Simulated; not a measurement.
# Angle-resolved view of the (111) face of rock-salt YN (12-atom slab), part 2 of 3

How far below the vacuum do the levels of the (111) face of rock-salt YN (12-atom slab) lie, and where along the normal do they sit?

DFT, LDA, plane-wave PAW, default files, scalar-relativistic.

So far, work function, upper face (eV): step 3 (relaxing the atoms) 4.45.

## (4) Bands by layer (continued)

A(k,E), bottom over k along the path and E. Zero: Fermi level.

Ten even steps from '_' (0.00 eV⁻¹) to '@' (2.78 eV⁻¹), each cell a mean:
```
________________..____________________....________..________
____________________________________________________________
____________________________________________________________
____________________________________________________________
____________________________________________________________
__________________....::----::....______..........__________
++++++**####%%@@@@@@@@@@@@@@@@@@@@@@@@%%##########******++++
####**++====--::--====--::::======::::::--------==++****####
::----====++++++--..............::==++++================--::
------::::............................................::----
::::::........................................::::::....::::
____..............__....................................____
____________________________________________________________
____________________________________________________________
____________________________________________________________
____________________________________________________________
____________________________________________________________
____________________________________________________________
____________________________________________________________
____________________________________________________________
____________________________________________________________
____________________________________________________________
```
Columns: k along the path (Å⁻¹) from 0 to 2.87; rows upwards: E (eV) from -7.7 to 3.24.

Peaks of A(k,E) at the labelled points: for each region the eleven nearest the zero at most, each over 6 % of that point's highest, and the highest may be left out; weight and spread sum the levels within three half widths or 0.3 eV, so near peaks share levels. Peaks of the spectral function, the first 40 of 112 rows:

| point | weight on | E (eV) | A (1/eV) | weight near the peak | rms spread of levels (eV) |
| --- | --- | --- | --- | --- | --- |
| K | total | -2.84 | 6.265 | 3 | 0.087 |
| K | total | -2.66 | 9.071 | 4 | 0.159 |
| K | total | -2.22 | 11.44 | 6 | 0.14 |
| K | total | -2.04 | 9.137 | 5 | 0.114 |
| K | total | -1.26 | 4.283 | 1 | 0 |
| K | total | -0.28 | 5.554 | 2 | 0.06 |
| K | total | -0.2 | 5.652 | 2 | 0.06 |
| K | total | 0.12 | 4.512 | 1 | 0 |
| K | total | 0.84 | 4.136 | 1 | 0 |
| K | total | 1.94 | 4.123 | 1 | 0 |
| K | total | 2.84 | 5.31 | 2 | 0.074 |
| K | top | -4.4 | 3.315 | 0.811 | 0 |
| K | top | -3.78 | 4.008 | 1.04 | 0.026 |
| K | top | -3.4 | 2.713 | 0.627 | 0.007 |
| K | top | -2.84 | 0.68 | 0.166 | 0.068 |
| K | top | 0.12 | 3.977 | 0.985 | 0 |
| K | top | 0.84 | 3.677 | 0.912 | 0 |
| K | top | 1.94 | 2.769 | 0.688 | 0 |
| K | top | 2.84 | 1.084 | 0.311 | 0.065 |
| K | middle | -3.7 | 1.116 | 0.321 | 0.146 |
| K | middle | -3.4 | 3.509 | 1.141 | 0.081 |
| K | middle | -3.24 | 2.029 | 1.141 | 0.081 |
| K | middle | -2.3 | 6.254 | 2.828 | 0.102 |
| K | middle | -2.24 | 6.168 | 2.833 | 0.103 |
| K | middle | 2.98 | 1.735 | 1.013 | 0.161 |
| K | middle | 3.22 | 2.282 | 1.051 | 0.165 |
| K | bottom | -2.7 | 0.504 | 0.119 | 0.031 |
| K | bottom | -2 | 1.192 | 0.32 | 0.039 |
| K | bottom | -1.26 | 3.949 | 0.983 | 0 |
| K | bottom | -0.28 | 5.028 | 1.915 | 0.06 |
| K | bottom | -0.2 | 5.141 | 1.915 | 0.06 |
| Γ | total | -2.56 | 5.985 | 3 | 0.089 |
| Γ | total | -2.4 | 8.97 | 3 | 0.089 |
| Γ | total | -1.78 | 8.58 | 3 | 0.132 |
| Γ | total | -1.5 | 5.108 | 3 | 0.132 |
| Γ | total | -1.1 | 8.681 | 3 | 0.125 |
| Γ | total | -0.84 | 4.945 | 3 | 0.125 |
| Γ | total | -0.2 | 4.465 | 1 | 0 |
| Γ | total | 0.22 | 8.213 | 2 | 0 |
| Γ | total | 1.94 | 12.23 | 3 | 0.003 |

The DOS has structure finer than the step of the table below, so its rows give means over 1 eV, whole bins alone (the curve runs from -25.2 to 3.02 eV). Peaks (eV: height): total -21.6: 20.2, -21.0: 25.0, -3.5: 15.1, -2.3: 16.6; N 2p -3.5: 9.83, -2.8: 10.2, -2.3: 11.6, 0.0: 7.56; Y 4d -2.3: 4.13, 0.0: 4.22, 2.3: 4.70, 2.8: 4.70; N 2s -13.5: 4.34, -12.1: 6.11, -11.0: 5.04; Y 5s -12.2: 0.614, -3.8: 0.695, -3.5: 0.702, -0.1: 0.678.

* holds the states left over by the projection beside any projected weight of its own. DOS against E, zero at the Fermi level; means over each step; values in states/eV/cell:

| E (eV) | total | N 2p | Y 4d | N 2s | Y 5s | Y 5p* | Y 4p |
| --- | --- | --- | --- | --- | --- | --- | --- |
| -24 | 0.0210 | 3.3e-4 | 3.5e-4 | 7.3e-4 | 1.6e-4 | 0 | 0.0195 |
| -23 | 5.67 | 0.0784 | 0.0724 | 0.0676 | 0.0430 | 0 | 5.41 |
| -22 | 9.51 | 0.170 | 0.186 | 0.181 | 0.126 | 0 | 8.84 |
| -21 | 18.0 | 0.269 | 0.189 | 0.102 | 0.0965 | 0 | 17.4 |
| -20 | 2.77 | 0.0318 | 0.0136 | 0.00666 | 0.00445 | 0 | 2.71 |
| -19 | 0 | 0 | 0 | 0 | 0 | 0 | 0 |
| -18 | 0 | 0 | 0 | 0 | 0 | 0 | 0 |
| -17 | 0 | 0 | 0 | 0 | 0 | 0 | 0 |
| -16 | 0 | 0 | 0 | 0 | 0 | 0 | 0 |
| -15 | 0 | 0 | 0 | 0 | 0 | 0 | 0 |
| -14 | 0.783 | 4.3e-4 | 0.105 | 0.520 | 0.109 | 0.0465 | 0 |
| -13 | 3.40 | 0.00283 | 0.601 | 2.28 | 0.311 | 0.197 | 0 |
| -12 | 5.79 | 0.00632 | 0.907 | 4.13 | 0.363 | 0.380 | 0 |
| -11 | 2.03 | 0.0109 | 0.182 | 1.68 | 0.0899 | 0.0729 | 0 |
| -10 | 3.3e-4 | 0 | 2.7e-5 | 2.9e-4 | 3.7e-6 | 1.3e-5 | 0 |
| -9 | 0 | 0 | 0 | 0 | 0 | 0 | 0 |
| -8 | 0 | 0 | 0 | 0 | 0 | 0 | 0 |
| -7 | 0 | 0 | 0 | 0 | 0 | 0 | 0 |
| -6 | 0 | 1.2e-5 | 8.2e-6 | 0 | 3.6e-6 | 0 | 0 |
| -5 | 1.67 | 0.913 | 0.521 | 0.0114 | 0.187 | 0.0329 | 0 |
| -4 | 6.34 | 3.93 | 1.75 | 0.0415 | 0.481 | 0.140 | 0 |
| -3 | 9.29 | 6.20 | 2.40 | 0.0744 | 0.363 | 0.258 | 0 |
| -2 | 11.4 | 8.08 | 2.79 | 0.0719 | 0.103 | 0.406 | 0 |
| -1 | 3.45 | 2.46 | 0.737 | 0.0234 | 0.142 | 0.0923 | 0 |
| 0 | 7.01 | 3.70 | 2.54 | 0.0898 | 0.458 | 0.223 | 0 |
| 1 | 2.40 | 0.422 | 1.84 | 0.0134 | 0.0513 | 0.0774 | 0 |
| 2 | 4.25 | 0.674 | 3.28 | 0.0372 | 0.128 | 0.135 | 0 |

Simulated valence spectra by photon energy, shown to 13 eV, since a deeper line would dwarf them at some energies; the 100 % can be that line's tail at the edge; this run's widths, added to any smearing of the DOS itself: Gaussian 0.2 eV, Lorentzian 0.05 eV plus 0.05 an eV of depth. Table of intensity by binding energy, zero at the Fermi level; values in % of the maximum within 13 eV:

| binding energy (eV) | 21.2 eV | 40.8 eV | 150 eV | 1486.7 eV | 9251.7 eV |
| --- | --- | --- | --- | --- | --- |
| -1 | 0.722 | 0.562 | 0.795 | 1.80 | 2.35 |
| 0 | 37.2 | 16.4 | 27.3 | 41.0 | 26.3 |
| 1 | 19.1 | 7.38 | 12.9 | 18.1 | 11.2 |
| 2 | 73.3 | 40.7 | 57.2 | 55.3 | 23.7 |
| 3 | 62.4 | 47.8 | 56.1 | 45.9 | 28.8 |
| 4 | 51.6 | 50.0 | 51.7 | 38.7 | 30.9 |
| 5 | 19.3 | 19.3 | 20.0 | 17.0 | 14.8 |
| 6 | 1.67 | 1.79 | 2.23 | 4.09 | 5.38 |
| 7 | 0.698 | 0.903 | 1.44 | 3.97 | 5.70 |
| 8 | 0.401 | 0.699 | 1.46 | 4.66 | 6.76 |
| 9 | 0.267 | 0.701 | 1.93 | 6.21 | 8.73 |
| 10 | 0.207 | 0.932 | 3.64 | 11.0 | 14.2 |
| 11 | - | 2.31 | 14.5 | 43.8 | 50.7 |
| 12 | - | 8.11 | 46.3 | 92.9 | 94.4 |

Maxima picked by a test of local sharpness, so broad peaks and shoulders can be missing; peaks within 0.45 eV of a curve's cut are left out. Valence peaks, by row:

| photon energy (eV) | binding energy (eV) | height (% of the maximum within 13 eV) | main shell | its share (%) |
| --- | --- | --- | --- | --- |
| 21.2 | 3.55 | 99.27 | N 2p | 63.88 |
| 21.2 | 2.7 | 100 | N 2p | 65.34 |
| 21.2 | 2.35 | 97.14 | N 2p | 66.51 |
| 21.2 | 0.1 | 53.41 | Y 4d | 63.67 |
| 40.8 | 22.7 | 59.31 | Y 4p | 96.84 |
| 40.8 | 21.75 | 57.12 | Y 4p | 96.21 |
| 40.8 | 13.4 | 12.7 | N 2s | 76.34 |
| 40.8 | 12.55 | 11.05 | N 2s | 76.96 |
| 40.8 | 4.55 | 34.74 | N 2p | 83.02 |
| 40.8 | 3.55 | 100 | N 2p | 86.8 |
| 40.8 | 2.7 | 74.6 | N 2p | 87.19 |
| 40.8 | 0.1 | 23.3 | Y 4d | 56.84 |
| 150 | 21.55 | 85.87 | Y 4p | 94.98 |
| 150 | 13.4 | 51.38 | N 2s | 89.65 |
| 150 | 12.45 | 56.04 | N 2s | 90.37 |
| 150 | 4.55 | 35.27 | N 2p | 68.59 |
| 150 | 3.55 | 100 | N 2p | 74.87 |
| 150 | 2.7 | 88.75 | N 2p | 75.52 |
| 150 | 0.1 | 39.09 | Y 4d | 58.16 |
| 1487 | 21.25 | 947.4 | Y 4p | 99.38 |
| 1487 | 13.35 | 64.06 | N 2s | 71.07 |
| 1487 | 12.25 | 100 | N 2s | 77.42 |
| 1487 | 11.05 | 44.26 | N 2s | 78.03 |
| 1487 | 3.55 | 65.58 | Y 4d | 74.85 |
| 1487 | 2.65 | 70.57 | Y 4d | 75.99 |
| 1487 | 2.35 | 70.93 | Y 4d | 76 |
| 1487 | 0.1 | 58.9 | Y 4d | 77.55 |
| 9252 | 21.2 | 1705 | Y 4p | 99.64 |
| 9252 | 12.2 | 100 | N 2s | 70.65 |
| 9252 | 11.05 | 51.19 | N 2s | 70.74 |
| 9252 | 3.55 | 38.71 | Y 5s | 49.35 |
| 9252 | 2.7 | 33.7 | Y 4d | 43.63 |
| 9252 | 0.15 | 40.1 | Y 5s | 55.7 |

The planar mean, electrostatic potential oscillates, so the rows of the table below give means over windows of 1 Å about each position, cut where the curve ends. Its maxima inside the range that stand out by 2 % of the span (Å: eV): 1.5: 8.43, 9.3: -3.59, 10.3: -3.69, 12.1: -3.99, 13.1: -4.70, 14.9: -3.78, 15.8: -5.08, 17.7: -3.65, 20.5: -3.34. Its minima: 8.4: -12.9, 9.9: -5.26, 11.2: -13.4, 12.7: -5.76, 14.0: -13.5, 15.5: -5.91, 16.7: -13.5, 19.5: -14.1, 22.1: -15.0.

From the Fermi level. Planar mean, electrostatic potential against z; means over each step:

z (Å), planar mean, electrostatic potential (eV) and a bar from the least value:
```
        0        7.0 ############################
        1        8.0 #############################
        2        8.4 ##############################
        3        8.4 ##############################
        4        8.4 ##############################
        5        8.4 ##############################
        6        7.2 ############################
        7       -1.5 ################
        8       -8.8 ######
        9       -7.4 ########
       10       -4.6 ############
       11      -10.9 ###
       12       -6.4 #########
       13       -5.8 ##########
       14      -11.7 ##
       15       -5.3 ###########
       16       -7.4 ########
       17      -10.8 ###
       18       -5.3 ###########
       19      -10.1 ####
       20       -8.5 ######
       21       -6.9 #########
       22      -13.2 
       23       -5.3 ###########
       24        2.6 ######################
       25        4.2 ########################
       26        4.4 ########################
       27        4.4 ########################
       28        4.7 #########################
       29        5.9 ##########################
```

Shapes are the site's partial DOS without matrix elements, which overweights lines from ligand s bands. The intensity by emission energy less the core level's binding energy, zero at the Fermi level; read off at these points; values in % of the unpolarised maximum:

| emission energy less the core level's binding energy (eV) | Y L-beta2 | N K | N K, E along x | N K, E along y | N K, E along z |
| --- | --- | --- | --- | --- | --- |
| -25.0 | 1.40 | 0.153 | 0.157 | 0.157 | 0.146 |
| -24.0 | 2.27 | 0.341 | 0.349 | 0.349 | 0.325 |
| -23.0 | 3.74 | 0.870 | 0.930 | 0.930 | 0.749 |
| -22.0 | 5.33 | 1.72 | 1.75 | 1.75 | 1.65 |
| -21.0 | 5.32 | 2.03 | 2.02 | 2.02 | 2.05 |
| -20.0 | 3.67 | 0.858 | 0.879 | 0.879 | 0.817 |
| -19.0 | 2.58 | 0.296 | 0.302 | 0.302 | 0.283 |
| -18.0 | 2.34 | 0.165 | 0.167 | 0.167 | 0.161 |
| -17.0 | 2.66 | 0.124 | 0.125 | 0.125 | 0.122 |
| -16.0 | 3.63 | 0.111 | 0.111 | 0.111 | 0.109 |
| -15.0 | 6.02 | 0.111 | 0.110 | 0.110 | 0.110 |
| -14.0 | 11.9 | 0.125 | 0.124 | 0.124 | 0.126 |
| -13.0 | 20.4 | 0.164 | 0.158 | 0.158 | 0.174 |
| -12.4 | 23.2 | 0.200 | 0.187 | 0.187 | 0.225 |
| -12.0 | 22.4 | 0.217 | 0.196 | 0.196 | 0.259 |
| -11.0 | 14.9 | 0.277 | 0.212 | 0.212 | 0.407 |
| -10.0 | 8.75 | 0.260 | 0.244 | 0.244 | 0.290 |
| -9.0 | 6.55 | 0.327 | 0.325 | 0.325 | 0.330 |
| -8.0 | 6.86 | 0.476 | 0.476 | 0.476 | 0.473 |
| -7.0 | 9.41 | 0.795 | 0.797 | 0.797 | 0.790 |
| -6.0 | 16.9 | 1.94 | 1.92 | 1.92 | 1.98 |
| -5.0 | 36.7 | 12.7 | 12.7 | 12.7 | 12.7 |
| -4.0 | 68.5 | 43.5 | 44.3 | 44.3 | 41.8 |
| -3.0 | 94.9 | 74.8 | 75.1 | 75.1 | 74.2 |
| -2.5 | 99.9 | 97.6 | 96.9 | 96.9 | 98.9 |
| -2.4 | 99.6 | 99.5 | 98.5 | 98.5 | 101 |
| -2.0 | 93.0 | 91.1 | 90.2 | 90.2 | 92.9 |
| -1.0 | 62.2 | 37.5 | 40.8 | 40.8 | 30.7 |
| 0.0 | 41.8 | 28.3 | 23.4 | 23.4 | 34.5 |
| 1.0 | 18.1 | 1.70 | 1.58 | 1.58 | 1.79 |

Window up to 3.0 eV. Shell moments, by row:

| element | shell | occupied states an atom | centre of occupied part (eV) | rms width of occupied part (eV) | centre up to the window's top (eV) | rms width up to the window's top (eV) |
| --- | --- | --- | --- | --- | --- | --- |
| Y | 5s | 0.4501 | -7.796 | 6.554 | -6.577 | 6.849 |
| Y | 4p | 5.725 | -21.48 | 0.7804 | -21.48 | 0.7804 |
| Y | 5p* | 0.2884 | -6.352 | 4.987 | -4.824 | 5.463 |
| Y | 4d | 1.926 | -4.781 | 5.097 | -2.03 | 5.052 |
| N | 2s | 1.54 | -12.25 | 2.7 | -12.09 | 3.071 |
| N | 2p | 4.082 | -2.839 | 3.071 | -2.439 | 3.157 |

The broadened DOS, unweighted empty DOS by E, zero at the Fermi level; read off at these points:

| E (eV) | broadened DOS, unweighted empty DOS (states/eV/cell) |
| --- | --- |
| -0.93 | 1.0e-4 |
| -0.72 | 0.00439 |
| -0.62 | 0.0211 |
| -0.42 | 0.264 |
| -0.33 | 0.687 |
| -0.12 | 2.59 |
| -0.03 | 3.81 |
| 0.17 | 5.02 |
| 0.38 | 4.17 |
| 0.47 | 3.56 |
| 0.68 | 2.72 |
| 0.78 | 2.46 |
| 0.97 | 2.17 |
| 1.07 | 2.19 |
| 1.27 | 2.57 |
| 1.48 | 3.18 |
| 1.57 | 3.47 |
| 1.77 | 3.77 |
| 1.88 | 3.85 |
| 2.08 | 4.23 |
| 2.17 | 4.47 |
| 2.38 | 4.51 |

The spectra weight each projected shell by its atomic cross section (Dirac–Hartree–Slater) and angular factor, for linear light with the analyser at 54.7° from the polarisation. Broadening, on top of any smearing of the DOS itself: a Gaussian of 0.2 eV and a Lorentzian of 0.05 eV plus 0.05 times the binding energy (full widths), Fermi edge at 20 K. Each atom is damped by exp[−depth/(λ cos θ)], θ = 0° from the normal, λ from the universal curve. Curves are cut 10 eV under the photon energy, above any shell that the free atom's threshold puts out of reach, or at the lower edge of the window: 10.8 eV at 21.2 eV, 25.2 eV at 40.8 eV, 25.2 eV at 150 eV, 25.2 eV at 1486.7 eV and 25.2 eV at 9251.7 eV. A star in tables and legends marks shells that hold the states left over by the projection (0.4 % of the filled ones), a stand-in for orbitals that the files don't project on. Dipole terms alone, which is rough above 3 keV; no background, satellites or final-state effects.

Share of each shell in the spectrum's area (%), by photon energy:

| shell | 21.2 eV | 40.8 eV | 150 eV | 1486.7 eV | 9251.7 eV |
| --- | --- | --- | --- | --- | --- |
| Y 5s | 0.1 | 0.2 | 0.6 | 0.7 | 1.9 |
| Y 4p | 0.0 | 45.6 | 41.2 | 86.4 | 93.4 |
| Y 4d | 37.7 | 8.5 | 11.0 | 5.8 | 1.0 |
| N 2s | 0.0 | 5.7 | 21.0 | 6.2 | 3.4 |
| N 2p | 62.1 | 40.0 | 26.1 | 0.8 | 0.1 |

Regions along c: top from 20.2 to 26.2 Å, middle from 12.7 to 16.5 Å, bottom from 3.0 to 9.1 Å.

States with weight above 0.08 nearest the zero at K of the zone, within the window kept, -5.2 to 3.3 eV (levels that the program groups as degenerate share a row):

| E (eV) | weight, total | weight, top | weight, middle | weight, bottom |
| --- | --- | --- | --- | --- |
| -2.22 | 1.00 | 0.00 | 0.57 | 0.01 |
| -2.19 | 1.00 | 0.00 | 0.50 | 0.00 |
| -2.06 | 1.00 | 0.00 | 0.25 | 0.09 |
| -1.99 | 1.00 | 0.00 | 0.01 | 0.22 |
| -1.25 | 1.00 | 0.00 | 0.00 | 0.98 |
| -0.30 | 1.00 | 0.00 | 0.00 | 0.94 |
| -0.18 | 1.00 | 0.00 | 0.00 | 0.98 |
| 0.12 | 1.00 | 0.98 | 0.00 | 0.00 |
| 0.83 | 1.00 | 0.91 | 0.00 | 0.00 |
| 1.95 | 1.00 | 0.69 | 0.04 | 0.00 |

States with weight above 0.08 nearest the zero at Γ of the zone, within the window kept, -5.2 to 3.3 eV (levels that the program groups as degenerate share a row):

| E (eV) | weight, total | weight, top | weight, middle | weight, bottom |
| --- | --- | --- | --- | --- |
| -2.39 | 2.00 | 0.12 | 0.32 | 0.07 |
| -1.77 | 2.00 | 0.05 | 0.56 | 0.22 |
| -1.49 | 1.00 | 0.10 | 0.40 | 0.19 |
| -1.09 | 2.00 | 0.01 | 0.89 | 0.23 |
| -0.83 | 1.00 | 0.86 | 0.04 | 0.02 |
| -0.20 | 1.00 | 0.01 | 0.07 | 0.65 |
| 0.23 | 2.00 | 0.00 | 0.04 | 1.62 |
| 1.94 | 2.00 | 1.11 | 0.10 | 0.00 |
| 1.95 | 1.00 | 0.81 | 0.01 | 0.00 |
| 2.35 | 1.00 | 0.34 | 0.11 | 0.00 |

States with weight above 0.08 nearest the zero at M of the zone, within the window kept, -5.2 to 3.3 eV (levels that the program groups as degenerate share a row):

| E (eV) | weight, total | weight, top | weight, middle | weight, bottom |
| --- | --- | --- | --- | --- |
| -1.79 | 1.00 | 0.02 | 0.30 | 0.07 |
| -1.76 | 1.00 | 0.03 | 0.32 | 0.21 |
| -1.25 | 1.00 | 0.00 | 0.45 | 0.07 |
| -1.01 | 1.00 | 0.02 | 0.11 | 0.62 |
| -0.52 | 1.00 | 0.08 | 0.17 | 0.44 |
| -0.13 | 1.00 | 0.15 | 0.12 | 0.42 |
| 0.04 | 1.00 | 0.00 | 0.01 | 0.89 |
| 0.46 | 1.00 | 0.99 | 0.00 | 0.00 |
| 0.55 | 1.00 | 0.23 | 0.25 | 0.18 |
| 1.50 | 1.00 | 0.26 | 0.16 | 0.14 |

The largest force component on a free atom is 0.042 eV/Å, a little over the usual target of 0.03 eV/Å. At the Fermi level the DOS is 12.71 states/eV a cell, and on the broadened curves N 2p holds 59 % of the total there.

Measured cost: 77 s on 2 threads of Arm Neoverse V1, shared host (SCF, states at listed k-points, fields at the nuclei and DOS, LDA, YN, 12 atoms, k-mesh 12×12×1, cutoff 420 eV).

(Continued in part 3 of 3.)

[Logs are printed without paths, hosts, clocks, repeated set-up lines and the standing remarks that a program may print on its own settings, such as how far it seeks lower states.]

[Hosts, paths, dates, database ids (printed as entryN), source tags and the programs' standing remarks are cut or masked in the printed files.]

[Maps of the electrostatic potential energy from the program leave out the sawtooth potential of an applied field or a dipole correction, so their vacuum need not be flat; work functions include it.]
